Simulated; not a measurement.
# V_P-H in GaP (F-43m), charge +3

How does the lattice of GaP (F-43m) respond to V_P-H at charge +3, and which states lie at the filling edge? The model is a cell of 54 host atoms with 1 P taken out and 1 H put in.

Method: plane-wave PAW DFT, r2SCAN and HSE06; relaxation and single points of a defect supercell at fixed charge in a uniform background.

Report form: the programs' logs are mostly left out.

In doubt: the hybrid run may have settled on a false gap or state (step 4), so the values of those runs are not to be relied on.

**1. The starting structure**

The cell holds 54 atoms: 27 Ga, 26 P and 1 H. Its edges and angles: a = 11.565 Å, b = 11.565 Å, c = 11.565 Å, α = 60.0°, β = 60.0°, γ = 60.0°. It derives from GaP (space group F-43m). Nearest the centre at fractional (0.583, 0.583, 0.250): H54 at 0.66 Å, Ga48 at 2.36 Å, Ga32 at 2.36 Å, Ga44 at 2.36 Å, Ga50 at 2.36 Å, P27 at 3.85 Å, P10 at 3.85 Å, P22 at 3.85 Å. The cell carries charge +3.

As a file:

```xyz
54
Lattice="0.0000 8.1774 8.1774 8.1774 0.0000 8.1774 8.1774 8.1774 0.0000" Properties=species:S:1:pos:R:3 pbc="T T T"
Ga    0.0000    0.0000    0.0000
P     4.0887    4.0887    4.0887
Ga    2.7258    2.7258    0.0000
P     6.8145    6.8145    4.0887
Ga    5.4517    5.4517    0.0000
P     9.5404    9.5404    4.0887
Ga    2.7258    0.0000    2.7258
P     6.8145    4.0887    6.8145
Ga    5.4516    2.7258    2.7258
P     9.5403    6.8145    6.8145
Ga    8.1774    5.4517    2.7258
P    12.2662    9.5404    6.8145
Ga    5.4517    0.0000    5.4517
P     9.5404    4.0887    9.5404
Ga    8.1774    2.7258    5.4517
P    12.2662    6.8145    9.5404
Ga   10.9033    5.4517    5.4517
P    14.9920    9.5404    9.5404
Ga    0.0000    2.7258    2.7258
P     4.0887    6.8145    6.8145
Ga    2.7258    5.4516    2.7258
P     6.8145    9.5403    6.8145
Ga    5.4517    8.1774    2.7258
P     9.5404   12.2662    6.8145
Ga    2.7258    2.7258    5.4516
Ga    5.4516    5.4516    5.4516
P     9.5403    9.5403    9.5403
Ga    8.1774    8.1774    5.4516
P    12.2662   12.2662    9.5403
Ga    5.4517    2.7258    8.1774
P     9.5404    6.8145   12.2662
Ga    8.1774    5.4516    8.1774
P    12.2662    9.5403   12.2662
Ga   10.9033    8.1774    8.1774
P    14.9920   12.2662   12.2662
Ga    0.0000    5.4517    5.4517
P     4.0887    9.5404    9.5404
Ga    2.7258    8.1774    5.4517
P     6.8145   12.2662    9.5404
Ga    5.4517   10.9033    5.4517
P     9.5404   14.9920    9.5404
Ga    2.7258    5.4517    8.1774
P     6.8145    9.5404   12.2662
Ga    5.4516    8.1774    8.1774
P     9.5403   12.2662   12.2662
Ga    8.1774   10.9033    8.1774
P    12.2662   14.9920   12.2662
Ga    5.4517    5.4517   10.9033
P     9.5404    9.5404   14.9920
Ga    8.1774    8.1774   10.9033
P    12.2662   12.2662   14.9920
Ga   10.9033   10.9033   10.9033
P    14.9920   14.9920   14.9920
H     7.1959    7.1959    9.9217
```

Known beforehand: the electronic dielectric constant, 10.68, and the static one, 12.72, computed on the host (DFPT, PBEsol).

The cell's shortest repeat is 11.6 Å.

The total moment is held at 1 μB.

**2. Relaxing the atoms, r2SCAN**

Each atom starts 0.05 Å or so off its site in a random direction: a symmetric start keeps its symmetry, and would miss off-centre moves and Jahn–Teller distortions. Forces are taken on a 2×2×2 shifted mesh. The cell holds 3 electrons fewer than the neutral one, with a uniform background that keeps it neutral on the whole. The electron count is odd, so at least one spin is unpaired; this run locks the moment at 1 μB.

Contents of qp3_M1.relax/input.yaml:

```yaml
crystal:
  lattice:
    - [0.0, 2.7258125, 2.7258125]
    - [2.7258125, 0.0, 2.7258125]
    - [2.7258125, 2.7258125, 0.0]
  atoms:
    - { symbol: Ga, position: [0.0, 0.0, 0.0] }
    - { symbol: P, position: [0.75, 0.75, 0.75] }
  supercell: [3, 3, 3]
  defects:
    - { vacancy: 25 }
    - { interstitial: { symbol: H, position: [0.606654, 0.606654, 0.273321] } }
total_charge: 3
basis:
  ecutwfc: 500
  xc_grid: 2
hamiltonian:
  xc: r2scan
  pseudopotentials: { kind: paw, paw: { folder: soft_1 } }
kpoints:
  mp_grid: { grid: [2, 2, 2], shift: [0.5, 0.5, 0.5] }
magnetization:
  spin_polarized: true
  initial_magnetization: 1
  spin_locking: { lock_magnetization: hard }
scf:
  occupations: { method: fixed }
  max_iter: 80
output:
  forces: true
  charged_corrections:
    epsilon: 10.68
    static_epsilon: 12.72
    defect_position: [0.583333, 0.583333, 0.25]
relax:
  f_tol: 0.02
  max_steps: 60
  random_displacement: { amplitude: 0.05, seed: 7717 }
checkpoint:
  write: "../qp3_M1.relax.run"
  compress: false
  write_wavefunctions: true
  write_every: 100000
```

On the command line:

```
> dft run input.yaml --threads 32 --pin off --max-ram 84787MiB --backend cuda --events-out ev --progress --plain --runs-dir out --max-vram 78GiB
```

Elapsed: 19 s, on 1 × NVIDIA GB200 with 32 threads of Arm Neoverse V2, shared host; peak memory 4.9 GiB.

Relaxation path:

```
step  energy less that of the first step (eV)  largest force component (eV/Å)
   1                                   0.0000                          1.4606
   2                                  -1.3303                          0.7074
   3                                  -1.6614                          0.3113
   4                                  -1.6969                          0.1212
   5                                  -1.7007                          0.0384
   6                                  -1.7012                          0.0045
```

The atoms that moved most (Å, from the sites as typed, ahead of the random displacement, the mean shift of all atoms taken out):

```
atom      dx      dy      dz  length
Ga48  -0.239  -0.238   0.259   0.425
Ga32   0.259  -0.237  -0.239   0.425
Ga44  -0.236   0.257  -0.236   0.422
Ga50  -0.047  -0.046  -0.048   0.081
 P10   0.028   0.053  -0.005   0.060
 P22   0.053   0.028  -0.005   0.060
 P47  -0.005   0.053   0.028   0.060
 P37  -0.004   0.028   0.052   0.059
```

The largest force component ends at 0.0045 eV/Å, within the tolerance of 0.02 eV/Å. The energy fell by 1.70 eV, counted from the randomly displaced start.

The atoms nearest to the centre after the run:

```
atom  distance (Å)
 H54         0.661
Ga50         2.278
Ga44         2.781
Ga32         2.782
Ga48         2.791
 P31         3.831
 P27         3.832
 P43         3.836
  P8         3.871
 P20         3.873
 P10         3.874
 P22         3.874
 P29         3.876
 P14         3.877
 P37         3.879
 P35         3.882
```

Neighbours of the added atoms: H54: Ga50 1.62, Ga44 3.06, Ga32 3.07 Å.

**3. Single point on the relaxed structure**

This run also reports how far each state near the gap is spread, and the spin density at the nuclei.

Contents of qp3_M1.semi/input.yaml:

```yaml
crystal:
  checkpoint: "../qp3_M1.relax.run"
  host: checkpoint
total_charge: 3
basis:
  ecutwfc: 500
  xc_grid: 2
hamiltonian:
  xc: r2scan
  pseudopotentials: { kind: paw, paw: { folder: soft_1 } }
kpoints:
  mp_grid: { grid: [2, 2, 2], shift: [0.5, 0.5, 0.5] }
magnetization:
  spin_polarized: true
  initial_magnetization: 1
  spin_locking: { lock_magnetization: hard }
scf:
  occupations: { method: fixed }
  max_iter: 80
output:
  forces: true
  charged_corrections:
    epsilon: 10.68
    static_epsilon: 12.72
    defect_position: [0.583333, 0.583333, 0.25]
  eigenvalues: true
  eigenstates: { localisation: true }
  efg: {}
checkpoint:
  read: "../qp3_M1.relax.run"
  write: "../qp3_M1.semi.run"
  compress: false
  write_wavefunctions: false
  write_every: 100000
```

The job ended after 6.7 s (1 × NVIDIA GB200 with 32 threads; peak memory 3.3 GiB; 1.8 min of CPU time).

States next to the filling edge at the first k-point, on the run's own zero (eigenstates.tsv). The participation number counts the atoms that a state is spread over, of 54; bands count from 0.

```
spin  band  energy (eV)  occupation  participation  largest share on  share
down   233        5.723        1.00           31.9                P2   0.07
down   234        5.742        1.00           40.9               P51   0.05
down   235        5.794        1.00           37.8               P14   0.04
down   236        5.956        1.00           40.5               P31   0.04
down   237        5.975        1.00           40.5               P27   0.04
down   238        6.489        1.00           35.6               P39   0.05
down   239        6.514        0.00           35.2               P53   0.05
down   240        7.883        0.00           13.5              Ga44   0.13
down   241        8.758        0.00           31.2              Ga44   0.12
down   242        8.759        0.00           30.2              Ga48   0.10
down   243        8.765        0.00           40.4                P6   0.04
  up   234        5.727        1.00           41.0               P51   0.05
  up   235        5.745        1.00           37.2               P10   0.04
  up   236        5.912        1.00           40.5               P27   0.04
  up   237        5.915        1.00           40.6               P31   0.04
  up   238        6.437        1.00           35.6               P53   0.05
  up   239        6.440        1.00           35.7               P39   0.05
  up   240        7.871        0.00           13.5              Ga44   0.13
  up   241        8.743        0.00           30.3              Ga48   0.11
  up   242        8.745        0.00           30.5              Ga44   0.12
  up   243        8.757        0.00           40.2                P6   0.05
  up   244        8.959        0.00           47.8              Ga38   0.04
```

The largest moments in the atoms' spheres: P53 0.03, P16 0.03, P39 0.03, P18 0.03, P41 0.03, P4 0.03 μB.

Isotropic hyperfine couplings from the contact spin densities (Fermi contact term with core polarisation, no dipolar part), the largest:

```
atom  isotope  distance from the centre (Å)  contact spin density (e/Å³)  A (MHz)
 Ga5     69Ga                          7.08                       -0.215    -34.3
 Ga1     69Ga                          7.08                       -0.199    -31.7
Ga23     69Ga                          7.07                       -0.198    -31.5
Ga11     69Ga                          7.07                       -0.194    -30.9
Ga21     69Ga                          4.54                       -0.164    -26.2
Ga36     69Ga                          4.54                       -0.163    -25.9
 Ga9     69Ga                          4.54                       -0.162    -25.8
Ga46     69Ga                          4.54                       -0.159    -25.4
Ga13     69Ga                          4.55                       -0.155    -24.7
Ga34     69Ga                          4.54                       -0.154    -24.6
```

**4. Single point on the relaxed structure, HSE06**

Exact exchange opens the gap and lessens the self-interaction that spreads bound carriers; this run is a single point, since a relaxation would cost many times more. This run also reports how far each state near the gap is spread, and the spin density at the nuclei.

qp3_M1.hybm/input.yaml, as its differences from qp3_M1.semi/input.yaml of step 3:

```diff
@@ -5,6 +5,6 @@
 basis:
-  ecutwfc: 500
+  ecutwfc: 420
   xc_grid: 2
 hamiltonian:
-  xc: r2scan
+  xc: hse06
   pseudopotentials: { kind: paw, paw: { folder: soft_1 } }
@@ -29,4 +29,3 @@
 checkpoint:
-  read: "../qp3_M1.relax.run"
-  write: "../qp3_M1.semi.run"
+  write: "../qp3_M1.hybm.run"
   compress: false
```

It took 37 s on 1 × NVIDIA GB200 with 32 threads; peak memory 5.2 GiB; 4.9 min of CPU time.

Under HSE06 at a 2×2×2 shifted mesh the largest force component on this structure is 0.05 eV/Å.

The largest moments in the atoms' spheres: P53 0.03, P16 0.03, P39 0.03, P18 0.03, P41 0.03, P4 0.03 μB.

Contact couplings A = (2/3) μ0 ge μB gN μN ρs / (2S h), for each element's most abundant magnetic isotope:

```
atom  isotope  distance from the centre (Å)  contact spin density (e/Å³)  A (MHz)
 Ga5     69Ga                          7.08                       -0.298    -47.5
 Ga1     69Ga                          7.08                       -0.259    -41.3
Ga23     69Ga                          7.07                       -0.257    -41.0
Ga11     69Ga                          7.07                       -0.251    -40.0
Ga21     69Ga                          4.54                       -0.231    -36.9
```

From the caveats of place-levels on the HSE06 run of this state at a 2×2×2 shifted mesh, each cut to its opening words:

- charge +3 (1 μB): how wide its charge is, is not read beside other atoms or cores, and a band state would take no correction
- charge +3 (1 μB): a band-filling correction moves a carrier to the host's band edge, which changes its energy by -0.779 eV
- charge +3 (1 μB): filled levels lie above empty ones at the fixed electron count
- charge +3 (1 μB): flagged: frontier gap under zero transfer term shift
- charge +3 (1 μB): flagged: stability check not made

**5. What came out**

```yaml
charge: +3
total_moment: 1.00 μB, locked in the input
energy_gained_in_the_first_finished_relaxation_of_this_state_as_set_up: 1.70 eV, from the start as set up
largest_displacement_from_the_places_given_at_the_start_r2scan: 0.43 Å
atoms_nearest_to_the_centre_r2scan: H 0.66, Ga 2.28, Ga 2.78, Ga 2.78, Ga 2.79, P 3.83, P 3.83, P 3.84, P 3.87, P 3.87, P 3.87, P 3.87, P 3.88, P 3.88 Å
states_at_the_filling_edge_r2scan_2x2x2_shifted_mesh: highest filled above lowest empty
largest_moment_in_an_atom_s_sphere_r2scan_2x2x2_shifted_mesh: 0.03 μB on P53, 5.5 Å from the centre; 2 others come within a tenth of that
states_at_the_filling_edge_hse06_2x2x2_shifted_mesh: highest filled above lowest empty
largest_moment_in_an_atom_s_sphere_hse06_2x2x2_shifted_mesh: 0.03 μB on P53, 5.5 Å from the centre; 2 others come within a tenth of that
```

At charge +3 the cell relaxes by 1.70 eV from its start (a figure that depends in part on that start) in its first finished relaxation; after the last one (r2SCAN) atoms stand up to 0.43 Å from the places given at the start. place-levels (HSE06) holds charge +3 at 1 μB, and puts (+3/+2) at -0.04 eV (with band filling) above the valence top, with a gap of 2.29 eV. The energy fell by 1.701 eV from the randomly displaced start; against the sites as typed, Ga48 ends farthest off, by 0.43 Å, once the mean shift is taken out. Under r2SCAN at a 2×2×2 shifted mesh, the highest filled level lies above the lowest empty one, over k-points or spin channels, which fixed occupations don't describe. Under r2SCAN at a 2×2×2 shifted mesh, the place-levels run that reads this state adds a band-filling term of -0.83 eV, which it does where it finds carriers beyond a band edge of the host. Under r2SCAN the spin or a carrier reads as spread out; as far as it is, those hyperfine couplings shrink as the cell grows and aren't those of a centre alone. Under HSE06 at a 2×2×2 shifted mesh, the highest filled level lies above the lowest empty one, over k-points or spin channels, which fixed occupations don't describe. Under HSE06 at a 2×2×2 shifted mesh, the place-levels run that reads this state adds a band-filling term of -0.78 eV, which it does where it finds carriers beyond a band edge of the host. Under HSE06 the spin or a carrier reads as spread out; as far as it is, those hyperfine couplings shrink as the cell grows and aren't those of a centre alone. What this leaves open (r2SCAN results): r2SCAN makes the gap too small and tends to spread out bound carriers.

[Logs are printed without paths, hosts, clocks, repeated set-up lines and the standing remarks that a program may print on its own settings, such as how far it seeks lower states.]

[Hosts, paths, dates, database ids (printed as entryN), source tags and the programs' standing remarks are cut or masked in the printed files.]

[A defect's name tells the site on which it was built; relaxed atoms can leave that site.]

[For some hosts the program warned that the k-mesh of the response run may be too coarse for force constants and the static dielectric constant; such warnings are not shown here.]
